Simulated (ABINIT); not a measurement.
# CsSnI3 (Pm-3m): G0W0 in ABINIT against the screening cutoff in the self-energy

Aim: move the screening cutoff in the self-energy of a G0W0 run on CsSnI3 (Pm-3m) over a wide range.

Calculated with ABINIT 10.8.3; PBE and many-body steps on it, plane waves.

Report form: the programs' logs are mostly left out.

## Step 1: Set-up

It takes space group Pm-3m (No. 221, cubic). Conventional cell: a = 6.286 Å, b = 6.286 Å, c = 6.286 Å, α = 90.00°, β = 90.00°, γ = 90.00°. Nearest to Cs lie 12 I at 4.45 Å. Nearest to Sn lie 6 I at 3.14 Å. Nearest to I lie 2 Sn at 3.14 Å and 4 Cs at 4.45 Å. Farther neighbours and most contacts between anions are not listed.

Structure file:

```cif
data_structure
_symmetry_space_group_name_H-M 'Pm-3m'
_symmetry_Int_Tables_number 221
_cell_length_a 6.2862
_cell_length_b 6.2862
_cell_length_c 6.2862
_cell_angle_alpha 90.000
_cell_angle_beta 90.000
_cell_angle_gamma 90.000
_cell_volume 248.41
loop_
_atom_site_label
_atom_site_type_symbol
_atom_site_symmetry_multiplicity
_atom_site_Wyckoff_symbol
_atom_site_fract_x
_atom_site_fract_y
_atom_site_fract_z
_atom_site_occupancy
Cs1 Cs 1 b 0.50000 0.50000 0.50000 1
Sn1 Sn 1 a 0.00000 0.00000 0.00000 1
I1 I 3 d 0.50000 0.00000 0.00000 1
```

The cell and positions are those that the Materials Project relaxed with its own functionals (PBE, PBE+U or r2SCAN), kept fixed. Spin-orbit coupling is left out unless a step names it.

## Step 2: Screening, 2×2×2 mesh, 586 bands, screening to 176.9 eV

This step: ABINIT 10.8.3; RPA screening on PBE, plane waves, norm-conserving pseudopotentials.

The RPA dielectric matrix is built and inverted for each q.

The input, run.abi:

```
acell 3*1.0 Angstrom
rprim 
  6.286228000000 0.000000000000 0.000000000000
  0.000000000000 6.286228000000 0.000000000000
  0.000000000000 0.000000000000 6.286228000000
ntypat 3
znucl 55 50 53
natom 5
typat 1 2 3 3 3
xred 
  0.500000000000 0.500000000000 0.500000000000
  0.000000000000 0.000000000000 0.000000000000
  0.500000000000 0.000000000000 0.000000000000
  0.000000000000 0.000000000000 0.500000000000
  0.000000000000 0.500000000000 0.000000000000
pp_dirpath "pseudos"
pseudos "Cs.upf, Sn.upf, I.upf"
ecut 32
ngkpt 2 2 2
nshiftk 1
shiftk 0 0 0
kptopt 1
chksymbreak 0
istwfk *1
occopt 1
irdwfk 1
optdriver 3
nband 586
ecuteps 6.5
inclvkb 2
awtr 1
symchi 1
indata_prefix "in"
outdata_prefix "out"
tmpdata_prefix "tmp"
```

Started as:

```bash
OMP_NUM_THREADS=1 mpirun -n 8 abinit run.abi > log
```

Elapsed: 4.4 min, on 8 MPI ranks of Intel Xeon Platinum 8488C (Sapphire Rapids), shared host; peak memory 7.3 GiB.

Numbers from this step:

```yaml
eps_infinity_with_local_fields_on_this_mesh_along_the_program_s_q_direction: 115.3
the_same_without_local_fields: 142.6
plasma_frequency: 15.63 eV
plane_waves_in_the_screening_matrix: 1357
```

Local fields lower ε∞ by 19 %. The value itself is an artefact of the mesh, where one narrow direct gap carries too much weight.

## Step 3: 0.7 Ha

This step: G0W0 on PBE, plane waves, norm-conserving pseudopotentials.

Changes to run.abi since step 2:

```diff
@@ -26,8 +26,17 @@
 irdwfk 1
-optdriver 3
+optdriver 4
 nband 586
-ecuteps 6.5
-inclvkb 2
-awtr 1
-symchi 1
+gwcalctyp 0
+ecutsigx 32
+symsigma 1
+nkptgw 2
+kptgw 
+  0.5000000000 0.5000000000 0.5000000000
+  0.0000000000 0.0000000000 0.0000000000
+bdgw 
+  19 25
+  20 25
+ecuteps 0.7
+irdscr 1
+ppmodel 1
 indata_prefix "in"
```

Run time: 8.9 s. Hardware: 8 MPI ranks; peak memory 2.4 GiB; 70 s of CPU time.

Numbers from this step:

```
G0W0 gap on the points computed              : 0.5640 eV
starting gap on the mesh                     : 0.4710 eV
k of the valence top                         : 0.5, 0.5, 0.5
k of the conduction bottom                   : 0.5, 0.5, 0.5
Z at the valence top                         : 0.796
Z at the conduction bottom                   : 0.793
least direct G0W0 gap on the computed points : 0.5640 eV
```

## Step 4: 1.3 Ha

Changes to run.abi since step 3:

```diff
@@ -38,3 +38,3 @@
   20 25
-ecuteps 0.7
+ecuteps 1.3
 irdscr 1
```

Wall time 12 s (8 MPI ranks); peak memory 4.1 GiB; 95 s of CPU time.

This step gave:

| Quantity | Value |
| --- | --- |
| G0W0 gap on the points computed | 0.6460 eV |
| starting gap on the mesh | 0.4710 eV |
| k of the valence top | 0.5, 0.5, 0.5 |
| k of the conduction bottom | 0.5, 0.5, 0.5 |
| Z at the valence top | 0.784 |
| Z at the conduction bottom | 0.784 |
| least direct G0W0 gap on the computed points | 0.6460 eV |

## Step 5: 2.3 Ha

The self-energy is evaluated for the states that the input lists, and the levels follow from it, in one-shot runs by the linearised quasiparticle equation.

Changes to run.abi since step 4:

```diff
@@ -38,3 +38,3 @@
   20 25
-ecuteps 1.3
+ecuteps 2.3
 irdscr 1
```

The job ended after 19 s (8 MPI ranks; peak memory 4.4 GiB).

Numbers from this step:

- G0W0 gap on the points computed: 0.8030 eV
- starting gap on the mesh: 0.4710 eV
- k of the valence top: 0.5, 0.5, 0.5
- k of the conduction bottom: 0.5, 0.5, 0.5
- least direct G0W0 gap on the computed points: 0.8030 eV

The gap on the mesh goes from 0.47 eV to 0.80 eV, a correction of +0.33 eV.

## Step 6: 3.2 Ha

Changes to run.abi since step 5:

```diff
@@ -38,3 +38,3 @@
   20 25
-ecuteps 2.3
+ecuteps 3.2
 irdscr 1
```

Run time: 39 s. Hardware: 8 MPI ranks; peak memory 4.7 GiB.

Numbers from this step:

```yaml
g0w0_gap_on_the_points_computed: 0.8890 eV
starting_gap_on_the_mesh: 0.4710 eV
k_of_the_valence_top: 0.5, 0.5, 0.5
k_of_the_conduction_bottom: 0.5, 0.5, 0.5
least_direct_g0w0_gap_on_the_computed_points: 0.8890 eV
```

Against the run before, the gap moves by +0.086 eV.

## Step 7: 4.9 Ha

Changes to run.abi since step 6:

```diff
@@ -38,3 +38,3 @@
   20 25
-ecuteps 3.2
+ecuteps 4.9
 irdscr 1
```

Elapsed: 2.1 min, on 8 MPI ranks; peak memory 7.1 GiB; 17 min of CPU time.

This step gave:

```yaml
g0w0_gap_on_the_points_computed: 0.9470 eV
starting_gap_on_the_mesh: 0.4710 eV
k_of_the_valence_top: 0.5, 0.5, 0.5
k_of_the_conduction_bottom: 0.5, 0.5, 0.5
least_direct_g0w0_gap_on_the_computed_points: 0.9470 eV
```

Against the run before, the gap moves by +0.058 eV.

## Step 8: 6.5 Ha

Changes to run.abi since step 7:

```diff
@@ -38,3 +38,3 @@
   20 25
-ecuteps 4.9
+ecuteps 6.5
 irdscr 1
```

Wall time 4.9 min (8 MPI ranks); peak memory 9.4 GiB.

This step gave:

```yaml
g0w0_gap_on_the_points_computed: 0.964 eV
starting_gap_on_the_mesh: 0.4710 eV
k_of_the_valence_top: 0.5, 0.5, 0.5
k_of_the_conduction_bottom: 0.5, 0.5, 0.5
least_direct_g0w0_gap_on_the_computed_points: 0.964 eV
```

Against the run before, the gap moves by +0.017 eV.

## Step 9: The runs together

Times are wall times on 8 MPI ranks of Intel Xeon Platinum 8488C (Sapphire Rapids), shared host, good to a factor of about two. A run's time includes the screening step that it read.

| run | mesh | bands | screening cutoff (eV) | DFT gap (eV) | gap on the mesh (eV) | direct (eV) | ε∞ used | time |
| --- | --- | --- | --- | --- | --- | --- | --- | --- |
| 0.7 Ha | 2×2×2 | 586 | 19 | 0.471 | 0.564 | 0.564 | 115.34 | 4.5 min |
| 1.3 Ha | 2×2×2 | 586 | 35.4 | 0.471 | 0.646 | 0.646 | 115.34 | 4.6 min |
| 2.3 Ha | 2×2×2 | 586 | 62.6 | 0.471 | 0.803 | 0.803 | 115.34 | 4.7 min |
| 3.2 Ha | 2×2×2 | 586 | 87.1 | 0.471 | 0.889 | 0.889 | 115.34 | 5 min |
| 4.9 Ha | 2×2×2 | 586 | 133.3 | 0.471 | 0.947 | 0.947 | 115.34 | 6.5 min |
| 6.5 Ha | 2×2×2 | 586 | 176.9 | 0.471 | 0.964 | 0.964 | 115.34 | 9.3 min |

## Step 10: Results

```json
{"0.7 Ha": "0.564 eV", "1.3 Ha": "0.646 eV", "2.3 Ha": "0.803 eV", "3.2 Ha": "0.889 eV", "4.9 Ha": "0.947 eV", "6.5 Ha": "0.964 eV", "known limits": "not at the basis limit; exchange with frozen shells missing; screening runs away on this mesh; no spin-orbit coupling; coarse k mesh"}
```

**Reading.** The setting moved: screening cutoff in the self-energy. From 0.7 Ha to 6.5 Ha the gap moves by +0.40 eV, for 2.0 times the time. The last step still moves it by +0.017 eV. Bands and screening cutoff are coupled, so a series along one setting does not show full convergence. Bands and cutoff are finite, so the gap is not at the basis limit. The miss can reach some tenths of an eV and take either sign; the mesh is an error of its own. In the G0W0 runs levels were corrected at 2 k points alone, so a gap called «on the mesh» is the least over those, and an edge elsewhere would be missed. The 2×2×2 mesh is coarse for this cell, which bears on the long-range parts of exchange and screening. This is the ideal cubic cell; many perovskites, halides above all, are cubic only on average, and local tilts or off-centring can widen the gap. The norm-conserving file of at least one element keeps a d shell over frozen s and p shells of the same row. Exchange with those shells is missing from the self-energy, an error of 0.3 to 0.9 eV in cases checked, whose sign depends on which edge lies on those atoms. For the PBE start: On this mesh the RPA ε∞ passes 90, more than nearly any semiconductor shows; a coarse mesh does this where one point with a narrow direct gap carries much weight. The screening is then too strong, and the G0W0 gap should not be taken as the material's. The many-body steps are scalar-relativistic: spin-orbit coupling is not in them.

[Paths, hosts, dates, memory and timing lines, banners, echoed tables and standing remarks are left out of the program output.]

[Logs are printed without paths, hosts, clocks, repeated set-up lines and the standing remarks that a program may print on its own settings, such as how far it seeks lower states.]

[Runs of the session that timed out or met a known fault of the program may be left out.]

[Hosts, paths, dates, database ids (printed as entryN), source tags and the programs' standing remarks are cut or masked in the printed files.]

[G0W0 gaps are taken among the corrected bands and points alone; a level outside them can change the order at an edge.]

[Where the unnamed code stands beside ABINIT at settings called matched, ABINIT's density can come from a denser mesh and the files from another edition; pairs whose starting gaps differed by over 0.03 eV were left out, so agreement reads better than it is.]
